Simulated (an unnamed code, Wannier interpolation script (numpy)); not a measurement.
## Strain and the Hall conductivities of Cs

How sensitive is the Hall response of Cs to the lattice?

Program: the unnamed code. Level of theory: PBE, plane waves, spinors with spin–orbit coupling; Wannier interpolation. Results are calculated unless marked as measured.

This is a report of a sequence of runs, with most program output left out.

**1. Starting point**

The structure is cubic, space group Fm-3m (No. 225). Conventional cell: a = 7.897 Å, b = 7.897 Å, c = 7.897 Å, α = 90.00°, β = 90.00°, γ = 90.00°.

The cell is taken from the Materials Project. This is not the structure that the element takes at ambient conditions.

**2. The state with spin–orbit coupling, the unnamed code**

A spin Hall current needs spin–orbit coupling here, so the states are spinors from the start. The run fixes the density and the energy scale for the windows of the Wannier step. A path through the zone is solved too, as a test for the model.

input.yaml

```yaml
crystal:
  lattice:
    - [0.0, 3.94833574, 3.94833574]
    - [3.94833574, 0.0, 3.94833574]
    - [3.94833574, 3.94833574, 0.0]
  atoms:
    - { symbol: Cs, position: [0.0, 0.0, 0.0] }
kpoints:
  mp_grid: { grid: [5, 5, 5] }
  band_path:
    path:
      - [0.0, 0.0, 0.0]
      - [0.5, 0.0, 0.5]
      - [0.625, 0.25, 0.625]
      - [0.375, 0.375, 0.75]
      - [0.0, 0.0, 0.0]
      - [0.5, 0.5, 0.5]
    npoints: 15
scf:
  occupations: { method: fermi_dirac, width: 0.05 }
  n_extra_bands: 9
  max_iter: 120
hamiltonian:
  xc: pbe
magnetization:
  noncollinear: true
  spin_orbit: true
output:
  write_bands: true
  eigenvalues: true
checkpoint:
  write: ck
```

Command:

```bash
$ dft run input.yaml --threads 2 --pin off --max-ram 5120MiB --backend cpu --events-out ev --progress --plain --runs-dir out
```

Elapsed: 9.3 s, on 2 threads of Arm Neoverse V1, shared host; peak memory 0.45 GiB; 18 s of CPU time.

This step gave:

```
Fermi energy : 1.983 eV
```

The run, held to time reversal, converged; its Fermi energy lies at 1.98 eV on this program's zero.

**3. Overlaps and projections**

Hall sums need up to millions of k-points, far too many to solve directly. Wannier functions carry the Hamiltonian from a coarse mesh to any point. States in the frozen window are kept exactly on the mesh, and the wide outer window gives the s and p orbitals states to project on.

Trial orbitals: Cs 6s and Cs 6p (8 spinor functions). The windows are counted from the Fermi energy of the run before: outer to 23.0 eV above it, frozen to 1.9 eV.

input.yaml, the sections that differ from step 2:

```yaml
kpoints:
  mp_grid: { grid: [5, 5, 5] }
checkpoint:
  read: ck
output:
  wannier:
    kmesh: [3, 3, 3]
    projections: [{ species: Cs, l: s, shell: 6 }, { species: Cs, l: p, shell: 6 }]
    seedname: w
    disentanglement: { window: [0.19, 24.98], frozen_window: [0.19, 3.89] }
# crystal, scf, hamiltonian, magnetization: as in step 2
```

Wall time 30 s (2 threads); peak memory 0.62 GiB; 58 s of CPU time.

The run wrote the overlaps, projections and energies for the next step.

**4. Berry-phase sums**

The spin Berry curvature peaks sharply where spin–orbit coupling splits states near the Fermi energy, so the sum is repeated on finer meshes, and a temperature smooths the occupation step.

A script picks the subspace from the projections, lowers the spread by a short descent, and takes spin and orbital operators from the orthonormalised projections. Pairs of states closer than 0.02 eV are damped in the spin and orbital sums (the key broadening serves the optics alone). Meshes are rounded to multiples of the Wannier mesh, and the results are averaged over the point group, which imposes its zeros and equalities. The tops of the windows are set anew from the energies on the Wannier mesh. 

berry.in

```
seed = w
model = projections
fermi_energy = 1.98343
temperature = 100
threads = 2
electrons = 1
meshes = 21 21 21  45 45 45  69 69 69
reduce_mesh = true
outer_window = 0.19 24.91
frozen_window = 0.19 4.26
subspace_iterations = 15
spread_steps = 150
start = atomic
broadening = 0.1
bands_file = bands.tsv
path = 0 0 0  0.5 0 0.5  0.625 0.25 0.625  0.375 0.375 0.75  0 0 0  0.5 0.5 0.5
check_window = 1.5
```

Command:

```bash
$ python berry.py berry.in
```

Run time: 5.1 s. Hardware: 2 threads; peak memory 0.22 GiB; 7 s of CPU time.

The model misses the run's bands near the Fermi energy by more than 50 meV r.m.s. or 400 meV, so its sums are not taken as properties.

This step gave:

```
least singular value of the projections            : 3.62e-8
miss along the path near the Fermi energy, r.m.s.  : 0.2598 eV
miss along the path near the Fermi energy, largest : 1.129 eV
```

**5. The state with spin–orbit coupling, the unnamed code**

The cell is changed (axial strain +0.080, counted from the unstrained cell), and the chain is run anew.

The cell differs from the one that the last finished run ended in (a 5.584 → 5.711 Å, b 5.584 → 5.711 Å, c 5.584 → 5.373 Å, α 60.0 → 61.9°, β 60.0 → 61.9°, γ 60.0 → 56.1°).

input.yaml, the sections that differ from step 3:

```yaml
crystal:
  lattice:
    - [0.0, 3.79928784, 4.2642026]
    - [3.79928784, 0.0, 4.2642026]
    - [3.79928784, 3.79928784, 0.0]
  atoms:
    - { symbol: Cs, position: [0.0, 0.0, 0.0] }
kpoints:
  mp_grid: { grid: [5, 5, 5] }
  band_path:
    path:
      - [0.0, 0.0, 0.0]
      - [0.0, 0.5, 0.5]
      - [0.25, 0.75, 0.5]
      - [0.0, 0.5, 0.0]
      - [0.0, 0.0, 0.0]
      - [0.5, 0.5, 0.0]
    npoints: 15
output:
  write_bands: true
  eigenvalues: true
checkpoint:
  write: ck
# scf, hamiltonian, magnetization: as in step 3
```

Command:

```bash
$ dft run input.yaml --threads 2 --pin off --max-ram 5120MiB --backend cpu --events-out ev --progress --plain --runs-dir out
```

The job ended after 12 s (2 threads; peak memory 0.47 GiB; 23 s of CPU time).

Numbers from this step:

| Property | Result |
| --- | --- |
| Fermi energy | 2.014 eV |

The run, held to time reversal, converged; its Fermi energy lies at 2.01 eV on this program's zero.

**6. Overlaps and projections**

The Wannier step is made anew for this run.

Trial orbitals: Cs 6s and Cs 6p (8 spinor functions). The windows are counted from the Fermi energy of the run before: outer to 23.0 eV above it, frozen to 1.5 eV.

input.yaml, the sections that differ from step 5:

```yaml
kpoints:
  mp_grid: { grid: [5, 5, 5] }
checkpoint:
  read: ck
output:
  wannier:
    kmesh: [3, 3, 3]
    projections: [{ species: Cs, l: s, shell: 6 }, { species: Cs, l: p, shell: 6 }]
    seedname: w
    disentanglement: { window: [0.19, 25.01], frozen_window: [0.19, 3.52] }
# crystal, scf, hamiltonian, magnetization: as in step 5
```

It took 45 s on 2 threads; peak memory 0.64 GiB.

The run wrote the overlaps, projections and energies for the next step.

**7. Berry-phase sums**

The script again builds its own model from the overlaps and sums it.

berry.in

```
seed = w
model = projections
fermi_energy = 2.01450
temperature = 100
threads = 2
electrons = 1
meshes = 21 21 21  45 45 45  69 69 69
reduce_mesh = true
outer_window = 0.19 24.22
frozen_window = 0.19 4.43
subspace_iterations = 15
spread_steps = 150
start = atomic
broadening = 0.2
bands_file = bands.tsv
path = 0 0 0  0 0.5 0.5  0.25 0.75 0.5  0 0.5 0  0 0 0  0.5 0.5 0
check_window = 1.5
```

Command:

```bash
$ python berry.py berry.in
```

Wall time 7.3 s (2 threads); peak memory 0.24 GiB.

The model misses the run's bands near the Fermi energy by more than 50 meV r.m.s. or 400 meV, so its sums are not taken as properties.

This step gave:

```yaml
least_singular_value_of_the_projections: 2.90e-13
miss_along_the_path_near_the_fermi_energy_r_m_s: 0.2752 eV
miss_along_the_path_near_the_fermi_energy_largest: 0.9224 eV
```

**8. The state with spin–orbit coupling, the unnamed code**

The cell is changed (axial strain -0.040, counted from the unstrained cell), and the chain is run anew.

The cell differs from the one that the last finished run ended in (a 5.711 → 5.532 Å, b 5.711 → 5.532 Å, c 5.373 → 5.699 Å, α 61.9 → 59.0°, β 61.9 → 59.0°, γ 56.1 → 62.0°).

input.yaml, the sections that differ from step 6:

```yaml
crystal:
  lattice:
    - [0.0, 4.02975329, 3.79040231]
    - [4.02975329, 0.0, 3.79040231]
    - [4.02975329, 4.02975329, 0.0]
  atoms:
    - { symbol: Cs, position: [0.0, 0.0, 0.0] }
kpoints:
  mp_grid: { grid: [5, 5, 5] }
  band_path:
    path:
      - [0.0, 0.0, 0.0]
      - [0.0, 0.5, 0.5]
      - [0.25, 0.75, 0.5]
      - [0.0, 0.5, 0.0]
      - [0.0, 0.0, 0.0]
      - [0.5, 0.5, 0.0]
    npoints: 15
output:
  write_bands: true
  eigenvalues: true
checkpoint:
  write: ck
# scf, hamiltonian, magnetization: as in step 6
```

Command:

```bash
$ dft run input.yaml --threads 2 --pin off --max-ram 5120MiB --backend cpu --events-out ev --progress --plain --runs-dir out
```

The job ended after 11 s (2 threads; peak memory 0.47 GiB; 22 s of CPU time).

This step gave:

| Item | Value |
| --- | --- |
| Fermi energy | 1.981 eV |

The run, held to time reversal, converged; its Fermi energy lies at 1.98 eV on this program's zero.

**9. The Wannier set**

Trial orbitals: Cs 6s and Cs 6p (8 spinor functions). The windows are counted from the Fermi energy of the run before: outer to 23.0 eV above it, frozen to 1.6 eV.

input.yaml, the sections that differ from step 8:

```yaml
kpoints:
  mp_grid: { grid: [5, 5, 5] }
checkpoint:
  read: ck
output:
  wannier:
    kmesh: [3, 3, 3]
    projections: [{ species: Cs, l: s, shell: 6 }, { species: Cs, l: p, shell: 6 }]
    seedname: w
    disentanglement: { window: [0.19, 24.98], frozen_window: [0.19, 3.61] }
# crystal, scf, hamiltonian, magnetization: as in step 8
```

The job ended after 45 s (2 threads; peak memory 0.64 GiB; 87 s of CPU time).

The run wrote the overlaps, projections and energies for the next step.

**10. Berry-phase sums**

berry.in

```
seed = w
model = projections
fermi_energy = 1.98093
temperature = 100
threads = 2
electrons = 1
meshes = 21 21 21  45 45 45  69 69 69
reduce_mesh = true
outer_window = 0.19 24.91
frozen_window = 0.19 4.38
subspace_iterations = 15
spread_steps = 150
start = atomic
broadening = 0.1
bands_file = bands.tsv
path = 0 0 0  0 0.5 0.5  0.25 0.75 0.5  -0 0.5 -0  0 0 0  0.5 0.5 -0
check_window = 1.5
```

Command:

```bash
$ python berry.py berry.in
```

Elapsed: 7.5 s, on 2 threads; peak memory 0.29 GiB.

The model misses the run's bands near the Fermi energy by more than 50 meV r.m.s. or 400 meV, so its sums are not taken as properties.

This step gave:

| Quantity | Value |
| --- | --- |
| least singular value of the projections | 3.91e-13 |
| miss along the path near the Fermi energy, r.m.s. | 0.3484 eV |
| miss along the path near the Fermi energy, largest | 1.275 eV |

**11. Results**

```yaml
comparison: none obtained
```

What this shows: Fewer than two runs gave values that stand (unstrained: the model missed its limits, axial strain +0.080: the model missed its limits and axial strain -0.040: the model missed its limits), so the series gives no comparison.

[Logs and program files are shortened in this print: banners, set-up blocks, solver, clock and traceback lines can be left out without a mark of their own.]

[Logs are printed without paths, hosts, clocks, repeated set-up lines and the standing remarks that a program may print on its own settings, such as how far it seeks lower states.]

[Hosts, paths, dates, database ids (printed as entryN), source tags and the programs' standing remarks are cut or masked in the printed files.]

[Where a cell is said to come from a database of computed structures, the database is the Materials Project.]

[Lattice constants of own cells that a recipe calls measured were typed without a cited source.]
